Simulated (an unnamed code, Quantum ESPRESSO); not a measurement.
# BaZrO3 (Pm-3m): third-order response

Aim: Raman and infrared lines of BaZrO3 (Pm-3m).

Main program and level: Quantum ESPRESSO 8.0 development, patched; DFT LDA, scalar-relativistic, plane waves, PseudoDojo norm-conserving pseudopotentials.

Experimental background.

For BaZrO3, cubic perovskite (undoped submicron crystals from molten salt synthesis), “Excitation-Dependent Photoluminescence of BaZrO3:Eu3+ Crystals” (2022, pmc:9457899) gives, by XRD Rietveld refinement: lattice constant a (a, undoped) 4.1947 ± 0.0002 Å [submicron molten-salt powder; measurement temperature not stated].

For BaZrO3, cubic perovskite (ceramic, earlier study, 300 K), “Broadband dielectric spectroscopy of Ba(Zr,Ti)O3: dynamics of relaxors and diffuse ferroelectrics” (2013, arxiv:1312.3131) quotes earlier work: static dielectric constant (static permittivity) about 36 [polycrystalline ceramic; value quoted from the authors' earlier paper].

“Lattice dynamics and Raman spectrum of BaZrO3 single crystals” (2019, arxiv:1907.02008) quotes from earlier work for BaZrO3, cubic perovskite (polycrystalline, earlier work): infrared mode (TO1 at Gamma, T1u) 116 cm⁻¹ [Literature IR value quoted for comparison; temperature and sample not stated in passage]; infrared mode (TO2 at Gamma, T1u) 214 cm⁻¹ [Literature IR value quoted for comparison; temperature and sample not stated in passage]; infrared mode (TO3 at Gamma, T1u) 520 cm⁻¹ [Literature IR value quoted for comparison; temperature and sample not stated in passage].

### 1. The starting structure

It takes space group Pm-3m (No. 221, cubic). Conventional cell: a = 4.191 Å, b = 4.191 Å, c = 4.191 Å, α = 90.00°, β = 90.00°, γ = 90.00°. Nearest to Ba lie 12 O at 2.96 Å. Nearest to Zr lie 6 O at 2.10 Å. Nearest to O lie 2 Zr at 2.10 Å and 4 Ba at 2.96 Å. Farther neighbours and most contacts between anions are not listed.

### 2. A first look

Before anything dear is run, a loose run with smearing shows whether this is a metal and how far the cell is from rest.

The input, probe.in:

```
&control
   calculation = 'scf'
   prefix = 'x'
   outdir = './tmp'
   pseudo_dir = './pseudo'
   tprnfor = .true.
   tstress = .true.
   verbosity = 'high'
/
&system
   ibrav = 1
   celldm(1) = 7.9204847
   nat = 5
   ntyp = 3
   ecutwfc = 72.0
   occupations = 'smearing'
   smearing = 'gaussian'
   degauss = 0.01
/
&electrons
   conv_thr = 1.0d-07
   mixing_beta = 0.7
   electron_maxstep = 100
/
ATOMIC_SPECIES
 Ba    137.3270  Ba.upf
 Zr     91.2240  Zr.upf
 O      15.9990  O.upf
ATOMIC_POSITIONS crystal
 Ba     0.000000000   0.000000000   0.000000000
 Zr     0.500000000   0.500000000   0.500000000
 O      0.000000000   0.500000000   0.500000000
 O      0.500000000   0.000000000   0.500000000
 O      0.500000000   0.500000000   0.000000000
K_POINTS automatic
 4 4 4 0 0 0
```

On the command line:

```console
> OMP_NUM_THREADS=1 mpirun -n 8 pw.x -nk 8 -in probe.in > probe.out
```

What it wrote:

```text
[banners, grids, parts of the stress and lines that vanish by symmetry left out]
Program PWSCF v.8.0dev
     bravais-lattice index     =            1
     lattice parameter (alat)  =       7.9205  a.u.
[...]
kinetic-energy cutoff     =      72.0000  Ry
     charge density cutoff     =     288.0000  Ry
     scf convergence threshold =      1.0E-07
[...]
Exchange-correlation= SLA-PW-NOGX-NOGC
                           (   1   4   0   0   0   0   0)
[...]
48 Sym. Ops., with inversion, found
[...]
(     0          1          0      )
                  (     0          0          1      )
[...]
(  0.0000000  1.0000000  0.0000000 )
                  (  0.0000000  0.0000000  1.0000000 )
[...]
(     0         -1          0      )
                  (     0          0          1      )
[...]
( -1.0000000  0.0000000  0.0000000 )
                  (  0.0000000  1.0000000  0.0000000 )
[...]
number of k points=    10  Gaussian smearing, width (Ry)=  0.0100
[...]
End of self-consistent calculation
[...]
the Fermi energy is    11.0386 ev
!    total energy              =    -257.52240246 Ry
[...]
convergence has been achieved in   9 iterations
[...]
atom    1 type  1   force =     0.00000000    0.00000000    0.00000000
     atom    2 type  2   force =     0.00000000    0.00000000    0.00000000
     atom    3 type  3   force =     0.00000000    0.00000000    0.00000000
     atom    4 type  3   force =     0.00000000    0.00000000    0.00000000
     atom    5 type  3   force =     0.00000000    0.00000000    0.00000000
[...]
Total force =     0.000000     Total SCF correction =     0.000000
[...]
total   stress  (Ry/bohr**3)                   (kbar)     P=      -56.43
[...]
XML data file, charge density, pseudopotentials, collected wavefunctions

   JOB DONE.
```

Run time: 5.1 s. Hardware: 8 MPI ranks of Arm Neoverse V2, shared host.

Read from the output:

| Property | Result |
| --- | --- |
| volume per atom | 14.73 Å³ |
| pressure | -5.643 GPa |
| gap on the k-mesh | 3.105 eV |

A gap of 3.1 eV opens on this mesh, so the crystal is taken as an insulator; the start stands at -5.6 GPa.

### 3. Relaxation

The harmonic expansion starts where the forces on the atoms vanish, and stress shifts the frequencies, so cell and atoms are relaxed with tight thresholds.

The input, relax.in:

```
&control
   calculation = 'vc-relax'
   prefix = 'x'
   outdir = './tmp'
   pseudo_dir = './pseudo'
   tprnfor = .true.
   tstress = .true.
   forc_conv_thr = 2.0d-05
   etot_conv_thr = 1.0d-07
   nstep = 40
/
&system
   ibrav = 1
   celldm(1) = 7.9204847
   nat = 5
   ntyp = 3
   ecutwfc = 72.0
   occupations = 'fixed'
   nbnd = 22
/
&electrons
   conv_thr = 1.0d-11
   mixing_beta = 0.7
   electron_maxstep = 100
/
&ions
/
&cell
   press_conv_thr = 0.2
/
ATOMIC_SPECIES
 Ba    137.3270  Ba.upf
 Zr     91.2240  Zr.upf
 O      15.9990  O.upf
ATOMIC_POSITIONS crystal
 Ba     0.000000000   0.000000000   0.000000000
 Zr     0.500000000   0.500000000   0.500000000
 O      0.000000000   0.500000000   0.500000000
 O      0.500000000   0.000000000   0.500000000
 O      0.500000000   0.500000000   0.000000000
K_POINTS automatic
 6 6 6 0 0 0
```

On the command line:

```console
> OMP_NUM_THREADS=1 mpirun -n 8 pw.x -nk 8 -in relax.in > relax.out
```

What it wrote:

```text
[banners, grids, parts of the stress and lines that vanish by symmetry left out]
[banner, memory and clock lines left out]
Program PWSCF v.8.0dev

[...]
kinetic-energy cutoff     =      72.0000  Ry
     charge density cutoff     =     288.0000  Ry
     scf convergence threshold =      1.0E-11
[...]
energy convergence thresh.=      1.0E-07
     force convergence thresh. =      2.0E-05
     press convergence thresh. =      2.0E-01
     Exchange-correlation= SLA-PW-NOGX-NOGC
                           (   1   4   0   0   0   0   0)
[...]
48 Sym. Ops., with inversion, found
[...]
number of k points=    20
[...]
End of self-consistent calculation
[...]
highest occupied, lowest unoccupied level (ev):     9.5476   12.6579
!    total energy              =    -257.52312298 Ry
[...]
convergence has been achieved in  15 iterations
[...]
atom    1 type  1   force =     0.00000000    0.00000000    0.00000000
     atom    2 type  2   force =     0.00000000    0.00000000    0.00000000
     atom    3 type  3   force =     0.00000000    0.00000000    0.00000000
     atom    4 type  3   force =     0.00000000    0.00000000    0.00000000
     atom    5 type  3   force =     0.00000000    0.00000000    0.00000000
     Total force =     0.000000     Total SCF correction =     0.000000
[...]
total   stress  (Ry/bohr**3)                   (kbar)     P=      -56.68
[...]
number of bfgs steps    =   0
[...]
CELL_PARAMETERS (alat=  7.92048470)
[...]
ATOMIC_POSITIONS (crystal)
Ba               0.0000000000        0.0000000000        0.0000000000
Zr               0.5000000000        0.5000000000        0.5000000000
O                0.0000000000        0.5000000000        0.5000000000
O                0.5000000000        0.0000000000        0.5000000000
[...]
New effective cutoffs (rho, wfc):  293.21   73.39
[...]
End of self-consistent calculation
[...]
highest occupied, lowest unoccupied level (ev):     9.9390   13.1101
!    total energy              =    -257.52628054 Ry
[...]
convergence has been achieved in   8 iterations
[...]
atom    1 type  1   force =     0.00000000    0.00000000    0.00000000
     atom    2 type  2   force =     0.00000000    0.00000000    0.00000000
     atom    3 type  3   force =     0.00000000    0.00000000    0.00000000
     atom    4 type  3   force =     0.00000000    0.00000000    0.00000000
     atom    5 type  3   force =     0.00000000    0.00000000    0.00000000
     Total force =     0.000000     Total SCF correction =     0.000000
[...]
total   stress  (Ry/bohr**3)                   (kbar)     P=       -7.44
[...]
number of bfgs steps    =   1
[...]
CELL_PARAMETERS (alat=  7.92048470)
[...]
ATOMIC_POSITIONS (crystal)
[...]
New effective cutoffs (rho, wfc):  294.06   73.60
[...]
End of self-consistent calculation
[...]
highest occupied, lowest unoccupied level (ev):     9.9981   13.1780
!    total energy              =    -257.52633062 Ry
[...]
convergence has been achieved in   9 iterations
[...]
atom    1 type  1   force =     0.00000000    0.00000000    0.00000000
     atom    2 type  2   force =     0.00000000    0.00000000    0.00000000
     atom    3 type  3   force =     0.00000000    0.00000000    0.00000000
     atom    4 type  3   force =     0.00000000    0.00000000    0.00000000
[...]
Total force =     0.000000     Total SCF correction =     0.000000
[...]
total   stress  (Ry/bohr**3)                   (kbar)     P=        0.38
[...]
number of bfgs steps    =   2
[...]
CELL_PARAMETERS (alat=  7.92048470)
[...]
ATOMIC_POSITIONS (crystal)
[...]
New effective cutoffs (rho, wfc):  294.01   73.59
[...]
End of self-consistent calculation
[...]
highest occupied, lowest unoccupied level (ev):     9.9952   13.1747
!    total energy              =    -257.52633075 Ry
[...]
convergence has been achieved in   6 iterations
[...]
Total force =     0.000000     Total SCF correction =     0.000000
[...]
total   stress  (Ry/bohr**3)                   (kbar)     P=       -0.00
[...]
number of bfgs steps    =   3
[...]
small trust_radius: resetting bfgs history
[...]
CELL_PARAMETERS (alat=  7.92048470)
[...]
ATOMIC_POSITIONS (crystal)
[...]
New effective cutoffs (rho, wfc):  294.01   73.59
[...]
End of self-consistent calculation
[...]
highest occupied, lowest unoccupied level (ev):     9.9953   13.1747
!    total energy              =    -257.52633075 Ry
[...]
convergence has been achieved in   3 iterations
[...]
atom    3 type  3   force =     0.00000000    0.00000000    0.00000000
     atom    4 type  3   force =     0.00000000    0.00000000    0.00000000
     atom    5 type  3   force =     0.00000000    0.00000000    0.00000000
     Total force =     0.000000     Total SCF correction =     0.000000
[...]
total   stress  (Ry/bohr**3)                   (kbar)     P=       -0.00
[...]
bfgs converged in   5 scf cycles and   4 bfgs steps
[...]
End of BFGS Geometry Optimization
     Final enthalpy           =    -257.5263307510 Ry
     File ./tmp/x.bfgs deleted, as requested
[...]
CELL_PARAMETERS (alat=  7.92048470)
[...]
ATOMIC_POSITIONS (crystal)
[...]
O                0.5000000000        0.0000000000        0.5000000000
O                0.5000000000        0.5000000000        0.0000000000
[...]
Final scf calculation at the relaxed structure.
[...]
kinetic-energy cutoff     =      72.0000  Ry
     charge density cutoff     =     288.0000  Ry
     scf convergence threshold =      1.0E-13
[...]
press convergence thresh. =      2.0E-01
     Exchange-correlation= SLA-PW-NOGX-NOGC
                           (   1   4   0   0   0   0   0)
[...]
48 Sym. Ops., with inversion, found
[...]
number of k points=    20
[...]
End of self-consistent calculation
[...]
highest occupied, lowest unoccupied level (ev):     9.9951   13.1747
!    total energy              =    -257.52560493 Ry
[...]
convergence has been achieved in  16 iterations
[...]
atom    1 type  1   force =     0.00000000    0.00000000    0.00000000
     atom    2 type  2   force =     0.00000000    0.00000000    0.00000000
     atom    3 type  3   force =     0.00000000    0.00000000    0.00000000
     atom    4 type  3   force =     0.00000000    0.00000000    0.00000000
     atom    5 type  3   force =     0.00000000    0.00000000    0.00000000
     Total force =     0.000000     Total SCF correction =     0.000000
[...]
total   stress  (Ry/bohr**3)                   (kbar)     P=       -2.27
[...]
XML data file, charge density, pseudopotentials, collected wavefunctions
```

Wall time 36 s (8 MPI ranks); 4.7 min of CPU time.

The steps of the relaxation:

```csv
step,energy less that of the first step (eV),largest force (eV/Å),pressure (GPa),volume (Å³)
1,0.0000,0.0000,-5.67,73.63
2,-0.0430,0.0000,-0.74,71.52
3,-0.0436,0.0000,0.04,71.22
4,-0.0436,0.0000,0.00,71.23
5,-0.0436,0.0000,0.00,71.23
6,-0.0338,0.0000,-0.23,71.23
```

```csv
"conventional cell, symmetrised",before,after,change
a (Å),4.191,4.145,-1.1 %
b (Å),4.191,4.145,-1.1 %
c (Å),4.191,4.145,-1.1 %
volume (Å³/atom),14.73,14.25,-3.3 %
```

Final coordinates:

```xyz
5
Lattice="4.1453 0.0000 0.0000 0.0000 4.1453 0.0000 0.0000 0.0000 4.1453" Properties=species:S:1:pos:R:3 pbc="T T T"
Ba    0.0000    0.0000    0.0000
Zr    2.0726    2.0726    2.0726
O     0.0000    2.0726    2.0726
O     2.0726    0.0000    2.0726
O     2.0726    2.0726    0.0000
```

The last row of the table of steps is pw.x's closing run on a basis chosen anew for the final cell, so its energy can jump.

This step gave:

```
volume per atom   : 14.25 Å³
pressure          : -0.227 GPa
gap on the k-mesh : 3.180 eV
```

The volume changes by -3.3 % from the cell with which this run began.

### 4. Ground state

The response is built on this ground state, so it is converged far tighter than an energy would need. With a gap, occupations are fixed, which also allows the response to an electric field.

The input, scf.in:

```
&control
   calculation = 'scf'
   prefix = 'x'
   outdir = './tmp'
   pseudo_dir = './pseudo'
   tprnfor = .true.
   tstress = .true.
/
&system
   ibrav = 1
   celldm(1) = 7.8334673
   nat = 5
   ntyp = 3
   ecutwfc = 72.0
   occupations = 'fixed'
   nbnd = 22
/
&electrons
   conv_thr = 1.0d-12
   mixing_beta = 0.7
   electron_maxstep = 100
/
ATOMIC_SPECIES
 Ba    137.3270  Ba.upf
 Zr     91.2240  Zr.upf
 O      15.9990  O.upf
ATOMIC_POSITIONS crystal
 Ba     0.000000000   0.000000000   0.000000000
 Zr     0.500000000   0.500000000   0.500000000
 O      0.000000000   0.500000000   0.500000000
 O      0.500000000   0.000000000   0.500000000
 O      0.500000000   0.500000000   0.000000000
K_POINTS automatic
 6 6 6 0 0 0
```

On the command line:

```console
> OMP_NUM_THREADS=1 mpirun -n 8 pw.x -nk 8 -in scf.in > scf.out
```

What it wrote:

```text
[banners, grids, parts of the stress and lines that vanish by symmetry left out]
[banner, memory and clock lines left out]
Program PWSCF v.8.0dev

[...]
kinetic-energy cutoff     =      72.0000  Ry
     charge density cutoff     =     288.0000  Ry
     scf convergence threshold =      1.0E-12
[...]
Exchange-correlation= SLA-PW-NOGX-NOGC
                           (   1   4   0   0   0   0   0)
[...]
48 Sym. Ops., with inversion, found
[...]
number of k points=    20
[...]
End of self-consistent calculation
[...]
highest occupied, lowest unoccupied level (ev):     9.9951   13.1747
!    total energy              =    -257.52560493 Ry
[...]
convergence has been achieved in  15 iterations
[...]
atom    1 type  1   force =     0.00000000    0.00000000    0.00000000
     atom    2 type  2   force =     0.00000000    0.00000000    0.00000000
     atom    3 type  3   force =     0.00000000    0.00000000    0.00000000
     atom    4 type  3   force =     0.00000000    0.00000000    0.00000000
     atom    5 type  3   force =     0.00000000    0.00000000    0.00000000
     Total force =     0.000000     Total SCF correction =     0.000000
[...]
total   stress  (Ry/bohr**3)                   (kbar)     P=       -2.27
[...]
XML data file, charge density, pseudopotentials, collected wavefunctions
```

Run time: 9.7 s. Hardware: 8 MPI ranks.

The cell stands at -0.23 GPa, close enough for stiff modes, while soft ones can move.

[end of part 1 of 3]

[Host names and launcher messages were left out of these logs when they were recorded.]

[Logs are printed without paths, hosts, clocks, repeated set-up lines and the standing remarks that a program may print on its own settings, such as how far it seeks lower states.]

[Hosts, paths, dates, database ids (printed as entryN), source tags and the programs' standing remarks are cut or masked in the printed files.]
